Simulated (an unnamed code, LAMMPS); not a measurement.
**What do other settings change for amorphous Hg30S21Se9 (60 atoms)?**

Density of this cell: 7.30 g/cm³. The cell holds 60 atoms: 30 Hg, 21 S and 9 Se. Cell: a = 11.895 Å, b = 11.895 Å, c = 11.895 Å, α = 90.0°, β = 90.0°, γ = 90.0°. 60 atoms (30 Hg, 21 S, 9 Se) placed at random at 7.3 g/cm³, melted at 2500 K for 10 ps at fixed volume with the Stillinger-Weber II-VI potential (Zhou et al., Phys. Rev. B 88, 085309 (2013)). Quenched from 2500 K to 300 K at 3 K/ps and fixed volume, held 5 ps, then minimised at fixed cell.

Geometry: as in the input.

Reference run: Kohn-Sham DFT, PBE, PAW (set soft_2, large core), plane waves (unnamed code), cutoff 750 eV, Γ point, fermi-dirac smearing of 0.05 eV.

```
r.m.s. force component                           : 0.3514 eV/Å
spacing of highest filled and lowest empty level : 0.0699 eV
SCF cycles                                       : 13
time                                             : 46 s on 4 threads of Arm Neoverse V1, shared host
```

Q: Estimate how much each variant changes the results, and its time and memory.
- support functions medium
- support functions low
- support functions medium, radius 4.4 Å
- support functions medium, radius 4.76 Å
- support functions medium, radius 5.07 Å
- support functions medium, radius 5.44 Å
- support functions medium, radius 6.12 Å
- support functions medium, radius 6.8 Å

Each row is set against the run with plane waves at 750 eV (Kohn-Sham DFT, PBE, PAW (set soft_2, large core), plane waves; r.m.s. force component 0.351 eV/Å). Energies are set beside the reference only for runs with its functional, potentials and electron count. Times are for 4 threads of Arm Neoverse V1, shared host.

```
                                    run  Δ force, r.m.s. (meV/Å)  share of r.m.s. force (%)  Δ energy (meV/atom)  cycles     time  host memory (GiB)
                              reference                        -                          -                    -      13     46 s                3.9
               support functions medium                    0.559                      0.159               -0.519      19  2.1 min                2.9
                  support functions low                    0.576                      0.164               -0.519      17    2 min                2.9
 support functions medium, radius 4.4 Å                    0.656                      0.187               -0.519      19    2 min                2.8
support functions medium, radius 4.76 Å                    0.422                      0.120               -0.519      19  2.4 min                3.2
support functions medium, radius 5.07 Å                    0.355                      0.101               -0.519      19  2.9 min                3.5
support functions medium, radius 5.44 Å                    0.335                     0.0952               -0.519      18  3.8 min                4.0
support functions medium, radius 6.12 Å                    0.341                     0.0971               -0.519      18  6.5 min                5.1
 support functions medium, radius 6.8 Å                    0.334                     0.0951               -0.519      18   11 min                6.3
```

Among numerical settings the force difference runs from 0.33 meV/Å (support functions medium, radius 6.8 Å) to 0.66 meV/Å (support functions medium, radius 4.4 Å). At 60 atoms the fastest of the runs at a preset level, support functions low, takes 2.6 times the time of plane waves, in 17 SCF cycles against 13. Differences between support functions and plane waves include what basis error the plane-wave run still has. As the radius goes from 4.4 to 6.8 Å, the force difference goes from 0.66 to 0.33 meV/Å, and the time from 2 min to 11 min. 

[Logs are printed without paths, hosts, clocks, repeated set-up lines and the standing remarks that a program may print on its own settings, such as how far it seeks lower states.]

[Hosts, paths, dates, database ids (printed as entryN), source tags and the programs' standing remarks are cut or masked in the printed files.]
